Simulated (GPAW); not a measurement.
Records of electronic-structure calculations.

Ti L₃ ELNES/XANES of LiTi2O4 (Fd-3m) from DFT. It takes space group Fd-3m (No. 227, cubic). The conventional cell has a = 8.391 Å, b = 8.391 Å, c = 8.391 Å, α = 90.00°, β = 90.00°, γ = 90.00°. Nearest to Ti lie 6 O at 1.98 Å. Nearest to O lie 3 Ti at 1.98 Å and 1 Li at 2.03 Å. Nearest to Li lie 4 O at 2.03 Å. Farther neighbours and most contacts between anions are not listed. The calculation used X-ray absorption from dipole matrix elements to empty bands, plane-wave PAW LDA (and 1 further level or step) in GPAW 26.7.0, with absorber element Ti, edge L3, core hole XCH, cutoff 500 eV, 5×5×5 k-mesh, smearing width 0.1 eV, charge keyword -1 e, hole distance 5.933 Å, k mesh spectrum 7×7×7, empty bands 111, core width tabulated 0.22 eV in one of its runs. The absorber and edge are Ti L₃, atom 1 of the ground-state input (counted from 1) and the surroundings are 6 O at 1.98 Å (distorted octahedral, site symmetry -3m). The highest intensity below 24 eV is 0.3 eV above the zero, height 7.34 and the photon energy of the zero, with the added terms is 453.2 eV (raw 456.8 eV; uncertain by a few eV). It took 5 runs, 22 min in all on 4 MPI ranks of Arm Neoverse N1, shared host (the runs of this entry). The Ti L₃ edge of atom 1, with 6 O at 1.98 Å (distorted octahedral, site symmetry -3m), has its highest intensity of the first 24 eV at 0.3 eV above the zero, near 453 eV in photon energy (uncertain by a few eV), 7.3 times the mean level of the first 20 eV (Gaussian full width 0.9 eV up to 4 eV, rising linearly to 3.5 eV at 25 eV). With each curve scaled to its own mean, the area from −2 to 6 eV with the hole is 19.0 against 16.9, and the centre of weight from −1 to 20 eV moves by -0.7 eV (first and strongest maxima below 20 eV: 1.1 eV (6.81), 3.7 eV (5.88) and 15.2 eV (0.38) without the hole, 0.3 eV (7.34), 2.8 eV (7.31) and 15.4 eV (0.39) with it); the shape changes all the same, by 88 % r.m.s. The unit cell's mesh shows no gap over 0.35 eV. That is right for a metallic compound; for a small-gap or correlated insulator it would be the fault of the functional or of the assumed magnetic order, and the hole would be screened too well. The holes are only 5.9 Å apart, so the shape is probably not converged with cell size; no larger cell was run here. The structure is a published determination, not relaxed.

[Hosts, paths, dates, database ids (printed as entryN), source tags and the programs' standing remarks are cut or masked in the printed files.]

[Lists of maxima count a maximum above −3 eV only where it reaches 4 % of the highest in the window and stands out from its surroundings by 2 % of it (1.5 % where it reaches 55 %); shoulders and weaker maxima are passed over, and of the rest the first, up to two pre-edge ones and the few strongest are named.]
